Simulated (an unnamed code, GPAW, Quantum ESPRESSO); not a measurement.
# Monolayer GeS: surface electronic structure, part 7 of 9

Wanted: the bands by layer, the work function or ionisation potential, and valence spectra of monolayer GeS.

unnamed code, Quantum ESPRESSO 7.5 and GPAW 26.7.0; DFT, LDA, plane-wave PAW, default files, scalar-relativistic (the session's first sound run).

So far. Step 2 (The crystal that the slab is cut from): At this lattice the functional leaves a pressure of -3.4 GPa, which narrows the bands against the functional's own equilibrium. Step 4 (Layer-resolved bands, DOS and potential): The largest force component on a free atom is 0.023 eV/Å, so the atoms are at rest for these settings too.

### 9. The same cell in GPAW

This step: DFT, LDA, PAW datasets of GPAW, plane waves, scalar-relativistic (GPAW 26.7.0).

GPAW, with its own PAW datasets and plane waves, is a further check on the main run's cell.

File run.py:

```python
import json
import numpy as np
from ase import Atoms
from ase.parallel import paropen
from gpaw import GPAW, PW, FermiDirac, Mixer, MixerDif, setup_paths

atoms = Atoms(['Ge', 'S', 'S', 'Ge'],
              cell=[[3.861751, 0.0, 0.0], [0.0, 3.868238, 0.0], [0.0, 0.0, 17.470353]],
              scaled_positions=[[0.75, 0.5, 0.566595], [0.25, 0.0, 0.566595], [0.75, 0.5, 0.433405], [0.25, 0.0, 0.433405]],
              pbc=(True, True, True))
params = dict(mode=PW(420),
              xc='LDA',
              kpts={'size': (8, 8, 1), 'gamma': True},
              occupations=FermiDirac(0.02),
              nbands=-8,
              maxiter=200,
              txt='gs.txt',
              mixer=Mixer(0.05, 8, 80))
atoms.calc = calc = GPAW(**params)
atoms.get_potential_energy()
ef = calc.get_fermi_level()
nk, ns = len(calc.get_ibz_k_points()), calc.get_number_of_spins()
out = dict(free=atoms.get_potential_energy(force_consistent=True), ef=ef, nel=calc.get_number_of_electrons(), cell=atoms.cell[:], frac=atoms.get_scaled_positions(wrap=False),
           eig=[[calc.get_eigenvalues(k, s) for k in range(nk)] for s in range(ns)], forces=atoms.get_forces(apply_constraint=False))
out['v'] = calc.get_electrostatic_potential().mean(axis=(0, 1))
out['site_potential'] = calc.get_atomic_electrostatic_potentials()
dos = calc.dos(shift_fermi_level=False)
e = ef + np.arange(-30, 12, 0.05)
out['e'], out['dos'] = e - ef, dos.raw_dos(e, width=0.12)
kpts = [[0.5, 0.0, 0.0], [0.458333, 0.0, 0.0], [0.416667, 0.0, 0.0], [0.375, 0.0, 0.0], ..., [0.5, 0.041667, 0.0]]  # list cut here
bands = calc.fixed_density(kpts=kpts, symmetry='off', txt='bands.txt', convergence={'bands': -2})
out['band_e'] = [[bands.get_eigenvalues(k, s) for k in range(len(kpts))] for s in range(ns)]
bands.write('bands.gpw', mode='all')
with paropen('out.json', 'w') as f:
    json.dump(out, f, default=lambda a: a.tolist())
```

On the command line:

```
OMP_NUM_THREADS=1 mpirun -n 4 gpaw python run.py > run.log
```

The log of the run:

```text
__  _  _
 | _ |_)|_||  |
 |__||  | ||/\| - 26.7.0

units:  Angstrom and eV
cores:  4
OpenMP: True

Versions:

Paths:

Git-hashes:

OMP_NUM_THREADS: 1

Environment variables:
  GPAW_CPUPY:          False
  GPAW_DEBUG:          False
  GPAW_MPI_BACKEND:    cgpaw
  GPAW_MPI_OPTIONS:    None
  GPAW_NO_C_EXTENSION: False
  GPAW_NO_GPU_MPI:     False
  GPAW_TRACE:          False
  GPAW_USE_GPUS:       False

Input parameters:
  mode=PW(ecut=420.0),
  kpts=MonkhorstPack(size=(8, 8, 1), gamma=True),
  maxiter=200,
  mixer=Pulay(name='pulay', nmaxold=8, beta=0.05, weight=80, sigma=0.015, g_ss=None),
  nbands=-8,
  occupations=Occupations(name='fermi-dirac', width=0.02, fixmagmom=False),
  xc=XC(name='LDA')

Diagonalizing LCAO Hamiltonian
Converting LCAO to pw mode
   .--------.
  /|        |
 * |        |
 | |        |
 | |        |
 | |        |
 | |        |
 | |        |
 | |        |
 | |        |
 | |     Ge |
 | S        |
 | |        |
 | |     S  |
 | Ge       |
 | |        |
 | |        |
 | |        |
 | |        |
 | |        |
 | |        |
 | .--------.
 |/        /
 *--------*

Atoms  # Å, Bohr magnetons
|   | symbol |        x |        y |        z |    initial magnetic moments |
|---|--------|----------|----------|----------|-----------------------------|
| 0 |     Ge | 2.896313 | 1.934119 | 9.898615 | ( 0.0000,  0.0000,  0.0000) |
| 1 |      S | 0.965438 | 0.000000 | 9.898615 | ( 0.0000,  0.0000,  0.0000) |
| 2 |      S | 2.896313 | 1.934119 | 7.571738 | ( 0.0000,  0.0000,  0.0000) |
| 3 |     Ge | 0.965438 | 0.000000 | 7.571738 | ( 0.0000,  0.0000,  0.0000) |

Unit cell  # Å
| periodic |        x |        y |         z |   lengths |    angles |
|----------|----------|----------|-----------|-----------|-----------|
|      yes | 3.861751 | 0.000000 |  0.000000 |  3.861751 | 90.000000 |
|      yes | 0.000000 | 3.868238 |  0.000000 |  3.868238 | 90.000000 |
|      yes | 0.000000 | 0.000000 | 17.470353 | 17.470353 | 90.000000 |

Number of symmetries: 2
Symmetry operations  # r_c * U_cc + t_c -> r_c
|   | kind |            matrix            |
|---|------|------------------------------|
| 0 |  E   |  1, 0, 0,  0, 1, 0,  0, 0, 1 |
| 1 |  σ   |  1, 0, 0,  0,-1, 0,  0, 0, 1 |

BZ-sampling:
  Number of BZ points: 64
  Number of IBZ points: 25

  Monkhorst-Pack size: [8, 8, 1]
  Monkhorst-Pack shift: [0.0625, 0.0625, 0.0]

K-points  # in reciprocal-cell coordinates
|     |                                coordinates |     weight |
|-----|--------------------------------------------|------------|
|   0 | (  0.00000000,   0.00000000,   0.00000000) | 0.01562500 |
|   1 | (  0.00000000,   0.12500000,   0.00000000) | 0.03125000 |
|   2 | (  0.00000000,   0.25000000,   0.00000000) | 0.03125000 |
|   3 | (  0.00000000,   0.37500000,   0.00000000) | 0.03125000 |
|   4 | (  0.00000000,   0.50000000,   0.00000000) | 0.01562500 |
|   5 | (  0.12500000,   0.00000000,   0.00000000) | 0.03125000 |
|   6 | (  0.12500000,   0.12500000,   0.00000000) | 0.06250000 |
|   7 | (  0.12500000,   0.25000000,   0.00000000) | 0.06250000 |
|   8 | (  0.12500000,   0.37500000,   0.00000000) | 0.06250000 |
|   9 | (  0.12500000,   0.50000000,   0.00000000) | 0.03125000 |
| ... |                                            |            |
|  24 | (  0.50000000,   0.50000000,   0.00000000) | 0.01562500 |

Plane wave coefficients: 5147
Cutoff: 420.0 eV

Spin-components: 1 (collinear spins)
Bands:           18
Projectors:      20
Spin-degeneracy: 2
Datatype:        complex128

  Storage: CPU
  Wave functions: 37_058_400 bytes (9_264_600 per core)
  Projectors: 47_352_400 bytes (11_838_100 per core)

Parallelization:
  kpt:    4
  domain: 1
  band:   1

Density:
  Valence electrons: 20.0
  Components: 1
  Grid points: [20 20 84]
  Charge: 0.0  # |e|

Potential:
  Grid points: [20 20 84]

species:
  Ge:
    name:    Germanium
    Z:       32.0
    valence: 4
    core:    28
    charge:  0.0  # [|e|]
    file:    Ge.LDA.gz
    compensation charges:
      type: gauss
      rc: 0.32  # [Å]
      lmax: 2
    cutoffs:
      filter: 1.77  # [Å]
      core: 3.42  # [Å]
    projectors
    | kind |    occ | energy [eV] | rcut [Å] |
    |------|--------|-------------|----------|
    |   4s |  2.000 |     -11.940 |    1.005 |
    |   4p |  2.000 |      -4.047 |    1.005 |
    |    s |        |      15.272 |    1.005 |
    |    p |        |      23.164 |    1.005 |
    |    d |        |       0.000 |    1.005 |

    Using partial waves for Ge as LCAO basis

  S:
    name:    Sulfur
    Z:       16.0
    valence: 6
    core:    10
    charge:  0.0  # [|e|]
    file:    S.LDA.gz
    compensation charges:
      type: gauss
      rc: 0.24  # [Å]
      lmax: 2
    cutoffs:
      filter: 1.77  # [Å]
      core: 1.66  # [Å]
    projectors
    | kind |    occ | energy [eV] | rcut [Å] |
    |------|--------|-------------|----------|
    |   3s |  2.000 |     -17.278 |    0.974 |
    |   3p |  4.000 |      -7.106 |    0.979 |
    |    s |        |       9.933 |    0.974 |
    |    p |        |      20.105 |    0.979 |
    |    d |        |       0.000 |    0.900 |

    Using partial waves for S as LCAO basis

Reference energy: -135684.803315  # eV

eigensolver:
  PPCG
  Converge bands: occupied
  niter=2

density mixing:
  Pulay-Mixer
  Linear mixing parameters: 0.05
  Old densities: 8
  Fourier metric: weight=80, sigma=0.015

occupation numbers:
  Fermi-Dirac:
    width: 0.0200  # eV

poisson solver:
  ecut: 3360.0  # eV

xc functional:
  name: None

convergence criteria:
- Maximum [total energy] change in last 3 cyles: 0.0005 eV / valence electron
- Maximum integral of absolute [dens]ity change: 0.0001 electrons / valence electron
- Maximum integral of absolute [eigenst]ate change: 4e-08 eV^2 / valence electron
maximum number of iterations: 200

SCF iterations
|iter     |      energy | eigst |  dens |
|---------|-------------|-------|-------|
|iter:   1|  -20.819654 | -0.23 |       |
|iter:   2|  -20.738999 | -1.75 | -1.00 |
|iter:   3|  -20.413998 | -1.98 | -1.05 |
|iter:   4|  -20.408354 | -3.16 | -1.39 |
|iter:   5|  -20.388271 | -3.07 | -1.44 |
|iter:   6|  -20.386916 | -4.09 | -2.18 |
|iter:   7|  -20.386435c| -4.67 | -2.35 |
|iter:   8|  -20.386401c| -5.28 | -2.79 |
|iter:   9|  -20.386357c| -5.10 | -3.04 |
|iter:  10|  -20.386356c| -6.75 | -3.49 |
|iter:  11|  -20.386357c| -6.73 | -3.50 |
|iter:  12|  -20.386357c| -7.78c| -4.35c|

Converged in 12 steps
Energy contributions relative to reference atoms: (reference = -135684.803315)

Energy contributions:
  Kinetic:          24.547236
  Coulomb:         -25.066033
  Zero:              0.071151
  External:          0.000000
  Xc:              -19.938711
  Entropy:          -0.000000
  Spinorbit:         0.000000
  ----------------------------
  Free energy:     -20.386357
  Extrapolated:    -20.386357

dipole moment: (0.000242, -25.172075, 0.001110)  # |e|*Ang

Fermi level: -1.066
Eigenvalues  # (at kpt = [0.000, 0.000, 0.000])
| band index |      eig [eV] | occ [0-2] |
|------------|---------------|-----------|
|          0 |       -16.047 |     2.000 |
|        ... |               |           |
|          2 |        -9.020 |     2.000 |
|          3 |        -7.019 |     2.000 |
|          4 |        -5.417 |     2.000 |
|          5 |        -5.405 |     2.000 |
|          6 |        -5.385 |     2.000 |
|          7 |        -3.592 |     2.000 |
|          8 |        -3.576 |     2.000 |
|          9 |        -2.161 |     2.000 |
|         10 |         0.187 |     0.000 |
|         11 |         2.027 |     0.000 |
|         12 |         2.705 |     0.000 |
|         13 |         3.029 |     0.000 |
|         14 |         3.033 |     0.000 |
|         15 |         3.714 |     0.000 |
|         16 |         3.734 |     0.000 |
|         17 |         4.467 |     0.000 |

Gap: 1.169 eV
Transition (v -> c):
  (s=0, k=3, n=9, [0.00, 0.38, 0.00]) -> (s=0, k=15, n=10, [0.38, 0.00, 0.00])
Direct/indirect transitions are different
Direct gap: 1.180 eV
Transition at: (s=0, k=15, n=9, [0.38, 0.00, 0.00])

Forces  # eV/Ang
|        x |       y |        z |
|----------|---------|----------|
| -0.00000 | 0.00000 |  0.02690 |  # Ge   0
| -0.00001 | 0.00000 |  0.06771 |  # S    1
| -0.00000 | 0.00000 | -0.06799 |  # S    2
|  0.00000 | 0.00000 | -0.02719 |  # Ge   3

```

This step gave:

- free energy: -20.39 eV
- Fermi energy: -1.066 eV
- gap on the k-mesh: 1.169 eV
- ionisation potential, upper face: 4.784 eV
- upper vacuum level less the lowest empty level (Kohn–Sham affinity): 3.614 eV
- ionisation potential, lower face: 4.784 eV

A(k,E), total over k along the path and E. Zero: valence-band maximum.

Ten even steps from '_' (0.0 eV⁻¹) to '@' (5.2 eV⁻¹), each cell a mean:
```
++..--::..--__..__..--..==__--****==----__________==::++****
__====__==__________--..::**....--..--______________--__==__
::++--**::____________**====--==__--________________..::..--
@@------::--------------==--##==::::__________________==..%%
::----__________________::--::====____________________..++--
____________________________________________________________
____________________________________________________________
..::--..______________..--::::..________________________....
==..__::----------------____--++++..__________________::++++
__::------::______..--------______==__________________--____
__::----::::::__::--::------..____..==____________..++______
++::____..::==**==::..______++++..__::************++..__::**
..++==__________________--++::..**++==..__________::++**++..
**::::++--__________::++==..++**==..::++..______--++....++**
__::--..--**++==++**==..::::____--==____====--++--____++..__
______::----==++++----::..________::::____::--..____--..____
____________________________________==____________::::______
______________________________________++..______::==________
__________..------::__________________..==::__--==__________
________..::______..::____________________==**--____________
______....__________..::____________________________________
______::______________....______________..==**--____________
```
Columns: k along the path (Å⁻¹) from 0 to 3.25; rows upwards: E (eV) from -7.27 to 3.42.

Peaks of A(k,E) at the labelled points: for each region the eleven nearest the zero at most, each over 6 % of that point's highest, and the highest may be left out; weight and spread sum the levels within three half widths or 0.3 eV, so near peaks share levels. Peaks of the spectral function, the first 40 of 57 rows:

| point | weight on | E (eV) | A (1/eV) | weight near the peak | rms spread of levels (eV) |
| --- | --- | --- | --- | --- | --- |
| X | total | -3.09 | 7.999 | 2 | 0 |
| X | total | -2.13 | 7.939 | 2 | 0 |
| X | total | -0.59 | 7.94 | 2 | 0 |
| X | total | 1.75 | 14.12 | 4 | 0.028 |
| X | total | 3.31 | 7.983 | 2 | 0 |
| X | top | -3.09 | 1.629 | 0.41 | 0 |
| X | top | -2.13 | 0.513 | 0.127 | 0 |
| X | top | -0.59 | 0.933 | 0.235 | 0 |
| X | top | 1.73 | 1.657 | 0.469 | 0.028 |
| X | top | 3.31 | 2.245 | 0.564 | 0 |
| X | middle | -3.09 | 2.514 | 0.63 | 0 |
| X | middle | -2.13 | 1.771 | 0.445 | 0 |
| X | middle | -0.59 | 2.034 | 0.513 | 0 |
| X | middle | 1.75 | 1.957 | 0.549 | 0.028 |
| X | middle | 3.31 | 1.519 | 0.381 | 0 |
| Γ | total | -5.53 | 3.988 | 1 | 0 |
| Γ | total | -3.91 | 11.63 | 3 | 0.013 |
| Γ | total | -2.09 | 7.909 | 2 | 0.008 |
| Γ | total | -0.67 | 4.002 | 1 | 0 |
| Γ | total | 1.69 | 3.985 | 1 | 0 |
| Γ | top | -5.53 | 0.604 | 0.152 | 0 |
| Γ | top | -3.91 | 1.358 | 0.349 | 0.012 |
| Γ | top | -2.09 | 0.749 | 0.189 | 0.008 |
| Γ | top | -0.67 | 0.959 | 0.241 | 0 |
| Γ | top | 1.69 | 1.3 | 0.328 | 0 |
| Γ | middle | -5.53 | 0.971 | 0.243 | 0 |
| Γ | middle | -3.91 | 2.696 | 0.697 | 0.013 |
| Γ | middle | -2.09 | 0.812 | 0.204 | 0.008 |
| Γ | middle | -0.67 | 0.797 | 0.2 | 0 |
| Γ | middle | 1.69 | 0.704 | 0.176 | 0 |
| Y | total | -3.09 | 7.971 | 2 | 0 |
| Y | total | -2.13 | 8.035 | 2 | 0 |
| Y | total | -0.57 | 8.009 | 2 | 0 |
| Y | total | 1.77 | 14.14 | 4 | 0.028 |
| Y | total | 3.31 | 8.005 | 2 | 0 |
| Y | top | -3.09 | 1.626 | 0.41 | 0 |
| Y | top | -2.13 | 0.519 | 0.127 | 0 |
| Y | top | -0.57 | 0.94 | 0.235 | 0 |
| Y | top | 1.75 | 1.673 | 0.469 | 0.027 |
| Y | top | 3.31 | 2.251 | 0.564 | 0 |

From the valence-band maximum. Planar mean, electrostatic potential against z:

| z (Å) | planar mean, electrostatic potential (eV) |
| --- | --- |
| 0.0 | 4.78 |
| 0.5 | 4.78 |
| 1.0 | 4.78 |
| 1.5 | 4.78 |
| 2.0 | 4.78 |
| 2.5 | 4.78 |
| 3.0 | 4.78 |
| 3.5 | 4.78 |
| 4.0 | 4.78 |
| 4.5 | 4.78 |
| 5.0 | 4.76 |
| 5.5 | 4.68 |
| 6.0 | 4.30 |
| 6.5 | 2.51 |
| 7.0 | -4.95 |
| 7.5 | -21.1 |
| 8.0 | -9.90 |
| 8.5 | 0.235 |
| 9.0 | -0.0419 |
| 9.5 | -11.0 |
| 10.0 | -20.6 |
| 10.5 | -4.13 |
| 11.0 | 2.71 |
| 11.5 | 4.34 |
| 12.0 | 4.69 |
| 12.5 | 4.76 |
| 13.0 | 4.78 |
| 13.5 | 4.78 |
| 14.0 | 4.78 |
| 14.5 | 4.78 |
| 15.0 | 4.78 |
| 15.5 | 4.78 |
| 16.0 | 4.78 |
| 16.5 | 4.78 |
| 17.0 | 4.78 |

The DOS has structure finer than the step of the table below, so its rows give means over 1 eV, whole bins alone (the curve runs from -15.8 to 4.93 eV). Peaks (eV: height): -12.5: 5.36, -2.4: 5.98, -0.8: 4.89, 1.7: 3.99, 3.9: 5.57, 4.3: 4.45, 4.8: 4.36.

DOS against E, zero at the valence-band maximum; means over each step:

| E (eV) | DOS (states/eV/cell) |
| --- | --- |
| -15 | 0.0638 |
| -14 | 0.998 |
| -13 | 2.05 |
| -12 | 0.887 |
| -11 | 0 |
| -10 | 0 |
| -9 | 0.406 |
| -8 | 2.25 |
| -7 | 1.05 |
| -6 | 0.680 |
| -5 | 0.849 |
| -4 | 2.67 |
| -3 | 2.47 |
| -2 | 2.94 |
| -1 | 2.33 |
| 0 | 0.361 |
| 1 | 0.393 |
| 2 | 2.69 |
| 3 | 2.26 |
| 4 | 3.58 |

Levels are drawn here with a half width of 0.08 eV, so heights of A(k,E) don't compare between steps with other widths.

(Continued in part 8 of 9.)

[Logs are printed without paths, hosts, clocks, repeated set-up lines and the standing remarks that a program may print on its own settings, such as how far it seeks lower states.]

[Hosts, paths, dates, database ids (printed as entryN), source tags and the programs' standing remarks are cut or masked in the printed files.]

[Maps of the electrostatic potential energy from the unnamed code leave out the sawtooth potential of an applied field or a dipole correction, so their vacuum need not be flat; work functions include it.]
